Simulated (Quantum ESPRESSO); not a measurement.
# H (I4/mmm): converging a phonon run

Aim: how the phonons of H (I4/mmm) move with one setting, and at what cost.

Main program and level: Quantum ESPRESSO 7.5; DFT LDA, scalar-relativistic, plane waves, PseudoDojo norm-conserving pseudopotentials.

Report form: the programs' logs are mostly left out.

### 1. The structure

Symmetry: I4/mmm, No. 139, tetragonal system. Conventional cell: a = 3.383 Å, b = 3.383 Å, c = 4.117 Å, α = 90.00°, β = 90.00°, γ = 90.00°. Nearest to H lie 1 H at 0.74 Å.

### 2. A probe with smearing

A cheap run with smearing and empty bands tells whether the crystal has a gap, which decides between fixed occupations and smearing later on.

Input file probe.in:

```
&CONTROL
  calculation = 'scf'
  prefix      = 'x'
  outdir      = './tmp'
  pseudo_dir  = './pseudo'
  tprnfor     = .true.
  tstress     = .true.
  verbosity   = 'high'
/
&SYSTEM
  ibrav       = 0
  nat         = 2
  ntyp        = 1
  ecutwfc     = 74.0
  occupations = 'smearing'
  smearing    = 'gaussian'
  degauss     = 0.01
/
&ELECTRONS
  conv_thr         = 1.0d-07
  mixing_beta      = 0.7
  electron_maxstep = 100
/
ATOMIC_SPECIES
 H       1.0080  H.upf
CELL_PARAMETERS angstrom
    -1.691534470    1.691534470    2.058473990
     1.691534470   -1.691534470    2.058473990
     1.691534470    1.691534470   -2.058473990
ATOMIC_POSITIONS crystal
 H      0.909862290   0.909862290   0.000000000
 H      0.090137710   0.090137710   0.000000000
K_POINTS automatic
 8 8 8 0 0 0
```

Command:

```bash
$ OMP_NUM_THREADS=1 mpirun -n 4 pw.x -nk 4 -in probe.in > probe.out
```

Wall time 2.8 s (4 MPI ranks of Arm Neoverse N1, shared host).

This step gave:

```
volume per atom   : 11.78 Å³
pressure          : 0.8333 GPa
gap on the k-mesh : 8.312 eV
```

A gap of 8.3 eV opens on this mesh, so the crystal is taken as an insulator; the start stands at 0.83 GPa.

### 3. Relaxing the cell and atoms

The harmonic expansion starts where the forces on the atoms vanish, and stress shifts the frequencies, so cell and atoms are relaxed with tight thresholds.

Input file relax.in:

```
&CONTROL
  calculation   = 'vc-relax'
  prefix        = 'x'
  outdir        = './tmp'
  pseudo_dir    = './pseudo'
  tprnfor       = .true.
  tstress       = .true.
  forc_conv_thr = 2.0d-05
  etot_conv_thr = 1.0d-07
  nstep         = 40
/
&SYSTEM
  ibrav       = 0
  nat         = 2
  ntyp        = 1
  ecutwfc     = 74.0
  occupations = 'fixed'
  nbnd        = 3
/
&ELECTRONS
  conv_thr         = 1.0d-11
  mixing_beta      = 0.7
  electron_maxstep = 100
/
&IONS
/
&CELL
  press_conv_thr = 0.2
/
ATOMIC_SPECIES
 H       1.0080  H.upf
CELL_PARAMETERS angstrom
    -1.691534470    1.691534470    2.058473990
     1.691534470   -1.691534470    2.058473990
     1.691534470    1.691534470   -2.058473990
ATOMIC_POSITIONS crystal
 H      0.909862290   0.909862290   0.000000000
 H      0.090137710   0.090137710   0.000000000
K_POINTS automatic
 10 10 10 0 0 0
```

Command:

```bash
$ OMP_NUM_THREADS=1 mpirun -n 4 pw.x -nk 4 -in relax.in > relax.out
```

Run time: 64 s. Hardware: 4 MPI ranks; 4.3 min of CPU time.

Step by step (22 of 32):

```csv
step,energy less that of the first step (eV),largest force (eV/Å),pressure (GPa),volume (Å³)
1,0.0000,0.9185,0.83,23.56
2,-0.0078,0.4735,-1.59,23.66
4,-0.0127,0.0390,-0.67,23.43
5,-0.0134,0.0835,-0.60,23.27
7,-0.0157,0.1687,-0.44,22.70
8,-0.0178,0.2192,-0.34,22.20
10,-0.0250,0.3585,-0.01,20.39
11,-0.0305,0.4601,0.34,18.86
13,-0.0381,0.5646,1.35,15.62
14,-0.0409,0.3711,1.04,15.18
16,-0.0432,0.0105,0.00,15.26
17,-0.0432,0.0177,-0.03,15.27
19,-0.0433,0.0309,-0.07,15.28
20,-0.0433,0.0377,-0.09,15.28
22,-0.0434,0.0516,-0.14,15.30
23,-0.0436,0.0564,-0.15,15.30
25,-0.0438,0.0386,-0.12,15.30
26,-0.0438,0.0243,-0.08,15.29
28,-0.0438,0.0112,-0.04,15.27
29,-0.0438,0.0073,-0.03,15.26
31,-0.0438,0.0000,0.00,15.25
32,-0.0435,0.0002,-0.03,15.25
```

```
     cell as run  before   after   change
           a (Å)   3.156   2.770  -12.2 %
           b (Å)   3.156   2.770  -12.2 %
           c (Å)   3.156   2.770  -12.2 %
           α (°)  115.18  119.00   +3.3 %
           β (°)  115.18  119.00   +3.3 %
           γ (°)   98.58   91.74   -6.9 %
volume (Å³/atom)   11.78    7.62  -35.3 %
```

The atoms that moved most (Å, as changes of fractional coordinates times the final cell):

```csv
atom,dx,dy,dz,length
H1,0.000,0.000,-0.037,0.037
H2,0.000,0.000,0.037,0.037
```

Final coordinates:

```cif
data_structure
_symmetry_space_group_name_H-M 'P 1'
_symmetry_Int_Tables_number 1
_cell_length_a 2.7700
_cell_length_b 2.7700
_cell_length_c 2.7700
_cell_angle_alpha 118.999
_cell_angle_beta 118.999
_cell_angle_gamma 91.742
_cell_volume 15.25
loop_
_atom_site_label
_atom_site_type_symbol
_atom_site_fract_x
_atom_site_fract_y
_atom_site_fract_z
_atom_site_occupancy
H1 H 0.90018 0.90018 0.00000 1
H2 H 0.09982 0.09982 0.00000 1
```

The last row of the table of steps is pw.x's closing run on a basis chosen anew for the final cell, so its energy can jump.

Numbers from this step:

| Quantity | Value |
| --- | --- |
| volume per atom | 7.624 Å³ |
| pressure | -0.03 GPa |
| gap on the k-mesh | 7.184 eV |

The volume changes by -35.3 % from the cell with which this run began.

### 4. Ground state

The response is built on this ground state, so it is converged far tighter than an energy would need. With a gap, occupations are fixed, which also allows the response to an electric field.

Input file scf.in:

```
&CONTROL
  calculation = 'scf'
  prefix      = 'x'
  outdir      = './tmp'
  pseudo_dir  = './pseudo'
  tprnfor     = .true.
  tstress     = .true.
/
&SYSTEM
  ibrav       = 0
  nat         = 2
  ntyp        = 1
  ecutwfc     = 74.0
  occupations = 'fixed'
  nbnd        = 3
/
&ELECTRONS
  conv_thr         = 1.0d-12
  mixing_beta      = 0.7
  electron_maxstep = 100
/
ATOMIC_SPECIES
 H       1.0080  H.upf
CELL_PARAMETERS angstrom
    -1.405886566    1.405886566    1.928668408
     1.405886566   -1.405886566    1.928668408
     1.405886566    1.405886566   -1.928668408
ATOMIC_POSITIONS crystal
 H      0.900180838   0.900180838   0.000000000
 H      0.099819162   0.099819162   0.000000000
K_POINTS automatic
 12 12 12 0 0 0
```

Command:

```bash
$ OMP_NUM_THREADS=1 mpirun -n 4 pw.x -nk 4 -in scf.in > scf.out
```

Run time: 3.8 s. Hardware: 4 MPI ranks; 15 s of CPU time.

The cell stands at -0.03 GPa, close enough for phonons.

### 5. Linear response at Γ

At q = 0 one unit cell holds all displacements; symmetry groups them into irreducible representations that are solved one by one. The response to a field gives ε∞ and the Born charges, which polar modes need.

Input file ph.in:

```
phonons
&INPUTPH
  prefix = 'x'
  outdir = './tmp'
  fildyn = 'g.dyn'
  tr2_ph = 1.0d-18
  epsil  = .true.
/
0.000000000000 0.000000000000 0.000000000000
```

Command:

```bash
$ OMP_NUM_THREADS=1 mpirun -n 4 ph.x -nk 4 -in ph.in > ph.out
```

Elapsed: 23 s, on 4 MPI ranks.

Numbers from this step:

| Property | Result |
| --- | --- |
| miss of the charge sum rule | 4.00e-5 e |
| largest acoustic frequency at the zone centre before the sum rule | -0.76 cm⁻¹ |
| highest optical zone-centre mode (no LO-TO term) | 4072 cm⁻¹ |
| lowest optical zone-centre mode | 215.1 cm⁻¹ |
| mean high-frequency dielectric constant | 2.015 |

The Born charge (rows field, columns displacement), before the sum rule vanishes on all sites.

High-frequency dielectric tensor:

```
1.88 0.00 0.00
0.00 1.88 0.00
0.00 0.00 2.29
```

The acoustic modes at Γ come out as far as 0.8 cm⁻¹ from zero, where they should vanish, a small numerical error; the Born charges miss their sum rule by 4.0e-5 e, which is good.

### 6. Modes with the sum rule

A rigid shift of the crystal must cost nothing, but grids and finite bases break this; the acoustic sum rule is imposed before the matrix is diagonalised again.

Input file dynmat.in:

```
&INPUT
  fildyn = 'g.dyn'
  asr    = 'crystal'
  fileig = 'dynmat.eig'
  lperm  = .true.
/
```

Command:

```bash
$ dynmat.x -in dynmat.in > dynmat.out
```

Wall time 0.49 s (1 thread).

Unit eigenvectors of the mass-weighted matrix after the sum rule; no LO-TO term. Modes at Γ:

```
mode  frequency (cm⁻¹)  symmetry
   1               0.0  acoustic
   2               0.0  acoustic
   3               0.0  acoustic
   4             215.1        Eg
   5             215.1        Eg
   6            4071.8       A1g
```

Displacements in mode 4 (215.1 cm⁻¹), the largest set to 1:
```
H1   0.00  1.00  0.00
H2   0.00 -1.00  0.00
```

Displacements in mode 6 (4071.8 cm⁻¹), the largest set to 1:
```
H1   0.00  0.00  1.00
H2   0.00  0.00 -1.00
```

The rule moves no optical mode by more than 0.1 cm⁻¹.

### 7. Self-consistent run for the response, cutoff 26 Ry

Energy, stress and frequencies converge at unlike rates, so the cutoff is scanned on the frequencies themselves.

Edit scf.in of step 4 so:

```diff
@@ -12,3 +12,3 @@
   ntyp        = 1
-  ecutwfc     = 74.0
+  ecutwfc     = 26.0
   occupations = 'fixed'
```

Command:

```bash
$ OMP_NUM_THREADS=1 mpirun -n 4 pw.x -nk 4 -in scf.in > scf.out
```

Run time: 1.4 s. Hardware: 4 MPI ranks; 5.4 s of CPU time.

### 8. Linear response at Γ, cutoff 26 Ry

It starts from a fresh copy of the ground state of step 7.

Edit ph.in of step 5 so:

```diff
@@ -4,3 +4,3 @@
   outdir = './tmp'
-  fildyn = 'g.dyn'
+  fildyn = 's.dyn'
   tr2_ph = 1.0d-18
```

Command:

```bash
$ OMP_NUM_THREADS=1 mpirun -n 4 ph.x -nk 4 -in ph.in > ph.out
```

The job ended after 6.4 s (4 MPI ranks; 25 s of CPU time).

### 9. Ground state, cutoff 37 Ry

Edit scf.in of step 7 so:

```diff
@@ -12,3 +12,3 @@
   ntyp        = 1
-  ecutwfc     = 26.0
+  ecutwfc     = 37.0
   occupations = 'fixed'
```

Command:

```bash
$ OMP_NUM_THREADS=1 mpirun -n 4 pw.x -nk 4 -in scf.in > scf.out
```

Wall time 2.1 s (4 MPI ranks).

### 10. Zone-centre response, cutoff 37 Ry

It starts from a fresh copy of the ground state of step 9.

ph.in is that of step 8.

Command:

```bash
$ OMP_NUM_THREADS=1 mpirun -n 4 ph.x -nk 4 -in ph.in > ph.out
```

Run time: 11 s. Hardware: 4 MPI ranks; 45 s of CPU time.

### 11. Self-consistent run for the response, cutoff 48 Ry

Edit scf.in of step 9 so:

```diff
@@ -12,3 +12,3 @@
   ntyp        = 1
-  ecutwfc     = 37.0
+  ecutwfc     = 48.0
   occupations = 'fixed'
```

Command:

```bash
$ OMP_NUM_THREADS=1 mpirun -n 4 pw.x -nk 4 -in scf.in > scf.out
```

Run time: 2.3 s. Hardware: 4 MPI ranks.

### 12. Zone-centre response, cutoff 48 Ry

It starts from a fresh copy of the ground state of step 11.

ph.in is that of step 10.

Command:

```bash
$ OMP_NUM_THREADS=1 mpirun -n 4 ph.x -nk 4 -in ph.in > ph.out
```

Run time: 12 s. Hardware: 4 MPI ranks.

### 13. Ground state, cutoff 59 Ry

Edit scf.in of step 11 so:

```diff
@@ -12,3 +12,3 @@
   ntyp        = 1
-  ecutwfc     = 48.0
+  ecutwfc     = 59.0
   occupations = 'fixed'
```

Command:

```bash
$ OMP_NUM_THREADS=1 mpirun -n 4 pw.x -nk 4 -in scf.in > scf.out
```

Run time: 2.5 s. Hardware: 4 MPI ranks; 9.5 s of CPU time.

### 14. Zone-centre response, cutoff 59 Ry

It starts from a fresh copy of the ground state of step 13.

ph.in is that of step 12.

Command:

```bash
$ OMP_NUM_THREADS=1 mpirun -n 4 ph.x -nk 4 -in ph.in > ph.out
```

Run time: 13 s. Hardware: 4 MPI ranks.

The highest optical mode lies at 4078.7 cm⁻¹, -24.6 from the run before, and the lowest at 206.6 cm⁻¹.

### 15. Linear response at Γ, cutoff 74 Ry

It starts from a fresh copy of the ground state of step 4.

ph.in is that of step 14.

The job ended after 22 s (4 MPI ranks).

The highest optical mode lies at 4071.8 cm⁻¹, -6.9 from the run before, and the lowest at 215.1 cm⁻¹.

### 16. Self-consistent run for the response, cutoff 92 Ry

Edit scf.in of step 13 so:

```diff
@@ -12,3 +12,3 @@
   ntyp        = 1
-  ecutwfc     = 59.0
+  ecutwfc     = 92.0
   occupations = 'fixed'
```

Command:

```bash
$ OMP_NUM_THREADS=1 mpirun -n 4 pw.x -nk 4 -in scf.in > scf.out
```

Elapsed: 3.6 s, on 4 MPI ranks.

### 17. Linear response at Γ, cutoff 92 Ry

It starts from a fresh copy of the ground state of step 16.

ph.in is that of step 15.

Command:

```bash
$ OMP_NUM_THREADS=1 mpirun -n 4 ph.x -nk 4 -in ph.in > ph.out
```

Run time: 20 s. Hardware: 4 MPI ranks; 79 s of CPU time.

The highest optical mode lies at 4071.5 cm⁻¹, -0.3 from the run before, and the lowest at 215.3 cm⁻¹.

### 18. The series together: ecutwfc

No sum rule. Series, by row:

```csv
ecutwfc (Ry),mode 1 (cm⁻¹),mode 2 (cm⁻¹),mode 3 (cm⁻¹),mode 4 (cm⁻¹),mode 5 (cm⁻¹),mode 6 (cm⁻¹),mean ε∞,pressure (GPa),CPU time (s)
26,-518.9,-518.9,0.7,0.7,0.95,4019,2.037,-4.68,30.6
37,-293.5,-293.5,1.36,1.36,1.46,4122,2.02,-2.16,52.5
48,1.18,1.18,1.35,144.5,144.5,4103,2.016,-0.86,57.3
59,0.6,0.6,1.06,206.6,206.6,4079,2.015,-0.29,62.1
74,-0.76,-0.76,0.64,215.1,215.1,4072,2.015,-0.03,104.5
92,-0.27,-0.27,0.97,215.3,215.3,4072,2.015,0,92.6
```

Shifts of the modes along the series. The frequency less that of the tightest run by ecutwfc:

| ecutwfc (Ry) | optical mode 1 (cm⁻¹) | optical mode 3 (cm⁻¹) |
| --- | --- | --- |
| 26.0 | -734 | -53.0 |
| 37.0 | -509 | 50.0 |
| 48.0 | -70.9 | 31.7 |
| 59.0 | -8.77 | 7.18 |
| 74.0 | -0.23 | 0.3 |
| 92.0 | 0 | 0 |

The loosest runs are far off; in its optical modes the run next to the reference lies 0.30 cm⁻¹ from it.

### 19. Ground state, k mesh 2×2×2

Edit scf.in of step 16 so:

```diff
@@ -12,3 +12,3 @@
   ntyp        = 1
-  ecutwfc     = 92.0
+  ecutwfc     = 74.0
   occupations = 'fixed'
@@ -31,2 +31,2 @@
 K_POINTS automatic
- 12 12 12 0 0 0
+ 2 2 2 0 0 0
```

Command:

```bash
$ OMP_NUM_THREADS=1 mpirun -n 4 pw.x -nk 4 -in scf.in > scf.out
```

Wall time 0.92 s (4 MPI ranks).

### 20. Linear response at Γ, k mesh 2×2×2

The response is a sum over the zone, so the k mesh is scanned at a fixed cell.

It starts from a fresh copy of the ground state of step 19.

ph.in is that of step 17.

Command:

```bash
$ OMP_NUM_THREADS=1 mpirun -n 4 ph.x -nk 4 -in ph.in > ph.out
```

Elapsed: 2.2 s, on 4 MPI ranks; 8.5 s of CPU time.

### 21. Self-consistent run for the response, k mesh 3×3×3

Edit scf.in of step 19 so:

```diff
@@ -31,2 +31,2 @@
 K_POINTS automatic
- 2 2 2 0 0 0
+ 3 3 3 0 0 0
```

Command:

```bash
$ OMP_NUM_THREADS=1 mpirun -n 4 pw.x -nk 4 -in scf.in > scf.out
```

Wall time 0.94 s (4 MPI ranks).

### 22. Linear response at Γ, k mesh 3×3×3

It starts from a fresh copy of the ground state of step 21.

ph.in is that of step 20.

Command:

```bash
$ OMP_NUM_THREADS=1 mpirun -n 4 ph.x -nk 4 -in ph.in > ph.out
```

It took 2.7 s on 4 MPI ranks; 10 s of CPU time.

### 23. Ground state, k mesh 4×4×4

Edit scf.in of step 21 so:

```diff
@@ -31,2 +31,2 @@
 K_POINTS automatic
- 3 3 3 0 0 0
+ 4 4 4 0 0 0
```

Command:

```bash
$ OMP_NUM_THREADS=1 mpirun -n 4 pw.x -nk 4 -in scf.in > scf.out
```

The job ended after 1.1 s (4 MPI ranks; 4.2 s of CPU time).

### 24. Zone-centre response, k mesh 4×4×4

It starts from a fresh copy of the ground state of step 23.

ph.in is that of step 22.

Command:

```bash
$ OMP_NUM_THREADS=1 mpirun -n 4 ph.x -nk 4 -in ph.in > ph.out
```

Wall time 3.5 s (4 MPI ranks).

### 25. Self-consistent run for the response, k mesh 6×6×6

Edit scf.in of step 23 so:

```diff
@@ -31,2 +31,2 @@
 K_POINTS automatic
- 4 4 4 0 0 0
+ 6 6 6 0 0 0
```

Command:

```bash
$ OMP_NUM_THREADS=1 mpirun -n 4 pw.x -nk 4 -in scf.in > scf.out
```

It took 1.4 s on 4 MPI ranks.

### 26. Linear response at Γ, k mesh 6×6×6

It starts from a fresh copy of the ground state of step 25.

ph.in is that of step 24.

Command:

```bash
$ OMP_NUM_THREADS=1 mpirun -n 4 ph.x -nk 4 -in ph.in > ph.out
```

Run time: 5.5 s. Hardware: 4 MPI ranks.

### 27. Self-consistent run for the response, k mesh 8×8×8

Edit scf.in of step 25 so:

```diff
@@ -31,2 +31,2 @@
 K_POINTS automatic
- 6 6 6 0 0 0
+ 8 8 8 0 0 0
```

Command:

```bash
$ OMP_NUM_THREADS=1 mpirun -n 4 pw.x -nk 4 -in scf.in > scf.out
```

The job ended after 1.9 s (4 MPI ranks; 7.3 s of CPU time).

### 28. Linear response at Γ, k mesh 8×8×8

It starts from a fresh copy of the ground state of step 27.

ph.in is that of step 26.

Command:

```bash
$ OMP_NUM_THREADS=1 mpirun -n 4 ph.x -nk 4 -in ph.in > ph.out
```

It took 9.6 s on 4 MPI ranks; 38 s of CPU time.

### 29. Zone-centre response, k mesh 12×12×12

It starts from a fresh copy of the ground state of step 4.

ph.in is that of step 28.

Wall time 23 s (4 MPI ranks).

The highest optical mode lies at 4071.8 cm⁻¹, +0.0 from the run before, and the lowest at 215.1 cm⁻¹.

### 30. Ground state, k mesh 16×16×16

Edit scf.in of step 27 so:

```diff
@@ -31,2 +31,2 @@
 K_POINTS automatic
- 8 8 8 0 0 0
+ 16 16 16 0 0 0
```

Command:

```bash
$ OMP_NUM_THREADS=1 mpirun -n 4 pw.x -nk 4 -in scf.in > scf.out
```

Elapsed: 7.3 s, on 4 MPI ranks; 29 s of CPU time.

### 31. Linear response at Γ, k mesh 16×16×16

It starts from a fresh copy of the ground state of step 30.

ph.in is that of step 29.

Command:

```bash
$ OMP_NUM_THREADS=1 mpirun -n 4 ph.x -nk 4 -in ph.in > ph.out
```

Elapsed: 48 s, on 4 MPI ranks.

The highest optical mode lies at 4071.8 cm⁻¹, +0.0 from the run before, and the lowest at 215.1 cm⁻¹.

### 32. The series together: k divisions

No sum rule. Series, by row:

```csv
k divisions (longest),mode 1 (cm⁻¹),mode 2 (cm⁻¹),mode 3 (cm⁻¹),mode 4 (cm⁻¹),mode 5 (cm⁻¹),mode 6 (cm⁻¹),mean ε∞,pressure (GPa),CPU time (s)
2,-1.67,-1.67,-1.31,837.6,837.6,4160,2.893,6.14,11.8
3,0.23,0.23,0.76,76.44,76.44,4068,1.909,-0.32,13.7
4,-1.86,-1.86,-0.81,218.9,218.9,4072,2.027,-0.03,17.8
6,-0.83,-0.83,0.82,214.9,214.9,4072,2.014,-0.03,26.8
8,1.02,1.02,1.24,215,215,4072,2.015,-0.03,45.5
12,-0.76,-0.76,0.64,215.1,215.1,4072,2.015,-0.03,105.2
16,0.63,0.63,1.01,215.1,215.1,4072,2.015,-0.03,220
```

Shifts of the modes along the series. Frequency less that of the tightest run against k divisions:

```csv
k divisions,optical mode 1 (cm⁻¹),optical mode 3 (cm⁻¹)
2.00,622,88.2
3.00,-139,-3.66
4.00,3.83,-0.25
6.00,-0.18,-0.04
8.00,-0.09,0
12.00,-0.01,0
16.00,0,0
```

The loosest runs are far off; in its optical modes the run next to the reference lies 0.01 cm⁻¹ from it.

### 33. Self-consistent run for the response, ecutrho 296 Ry

Edit scf.in of step 30 so:

```diff
@@ -31,2 +31,2 @@
 K_POINTS automatic
- 16 16 16 0 0 0
+ 12 12 12 0 0 0
```

Command:

```bash
$ OMP_NUM_THREADS=1 mpirun -n 4 pw.x -nk 4 -in scf.in > scf.out
```

Elapsed: 3.8 s, on 4 MPI ranks.

### 34. Zone-centre response, ecutrho 296 Ry

The density cutoff sets the real-space grid. Four times the wave cutoff is exact for the density of norm-conserving files; finer grids help exchange and correlation, core corrections and augmentation charges.

It starts from a fresh copy of the ground state of step 33.

ph.in is that of step 31.

Command:

```bash
$ OMP_NUM_THREADS=1 mpirun -n 4 ph.x -nk 4 -in ph.in > ph.out
```

Elapsed: 22 s, on 4 MPI ranks; 90 s of CPU time.

The highest optical mode lies at 4071.8 cm⁻¹, and the lowest at 215.1 cm⁻¹.

### 35. Self-consistent run for the response, ecutrho 444 Ry

Edit scf.in of step 33 so:

```diff
@@ -13,2 +13,3 @@
   ecutwfc     = 74.0
+  ecutrho     = 444.0
   occupations = 'fixed'
```

Command:

```bash
$ OMP_NUM_THREADS=1 mpirun -n 4 pw.x -nk 4 -in scf.in > scf.out
```

Elapsed: 3.9 s, on 4 MPI ranks.

### 36. Zone-centre response, ecutrho 444 Ry

It starts from a fresh copy of the ground state of step 35.

ph.in is that of step 34.

Command:

```bash
$ OMP_NUM_THREADS=1 mpirun -n 4 ph.x -nk 4 -in ph.in > ph.out
```

Elapsed: 24 s, on 4 MPI ranks; 94 s of CPU time.

The highest optical mode lies at 4071.8 cm⁻¹, +0.0 from the run before, and the lowest at 215.1 cm⁻¹.

### 37. Ground state, ecutrho 592 Ry

Edit scf.in of step 35 so:

```diff
@@ -13,3 +13,3 @@
   ecutwfc     = 74.0
-  ecutrho     = 444.0
+  ecutrho     = 592.0
   occupations = 'fixed'
```

Command:

```bash
$ OMP_NUM_THREADS=1 mpirun -n 4 pw.x -nk 4 -in scf.in > scf.out
```

Run time: 4.1 s. Hardware: 4 MPI ranks.

### 38. Zone-centre response, ecutrho 592 Ry

It starts from a fresh copy of the ground state of step 37.

ph.in is that of step 36.

Command:

```bash
$ OMP_NUM_THREADS=1 mpirun -n 4 ph.x -nk 4 -in ph.in > ph.out
```

Run time: 26 s. Hardware: 4 MPI ranks.

The highest optical mode lies at 4071.8 cm⁻¹, +0.0 from the run before, and the lowest at 215.1 cm⁻¹.

### 39. Ground state, ecutrho 740 Ry

Edit scf.in of step 37 so:

```diff
@@ -13,3 +13,3 @@
   ecutwfc     = 74.0
-  ecutrho     = 592.0
+  ecutrho     = 740.0
   occupations = 'fixed'
```

Command:

```bash
$ OMP_NUM_THREADS=1 mpirun -n 4 pw.x -nk 4 -in scf.in > scf.out
```

It took 4.2 s on 4 MPI ranks.

### 40. Zone-centre response, ecutrho 740 Ry

It starts from a fresh copy of the ground state of step 39.

ph.in is that of step 38.

Command:

```bash
$ OMP_NUM_THREADS=1 mpirun -n 4 ph.x -nk 4 -in ph.in > ph.out
```

The job ended after 26 s (4 MPI ranks; 1.7 min of CPU time).

The highest optical mode lies at 4071.8 cm⁻¹, +0.0 from the run before, and the lowest at 215.1 cm⁻¹.

[end of part 1 of 2]

[Host names and launcher messages were left out of these logs when they were recorded.]

[Logs are printed without paths, hosts, clocks, repeated set-up lines and the standing remarks that a program may print on its own settings, such as how far it seeks lower states.]

[Hosts, paths, dates, database ids (printed as entryN), source tags and the programs' standing remarks are cut or masked in the printed files.]
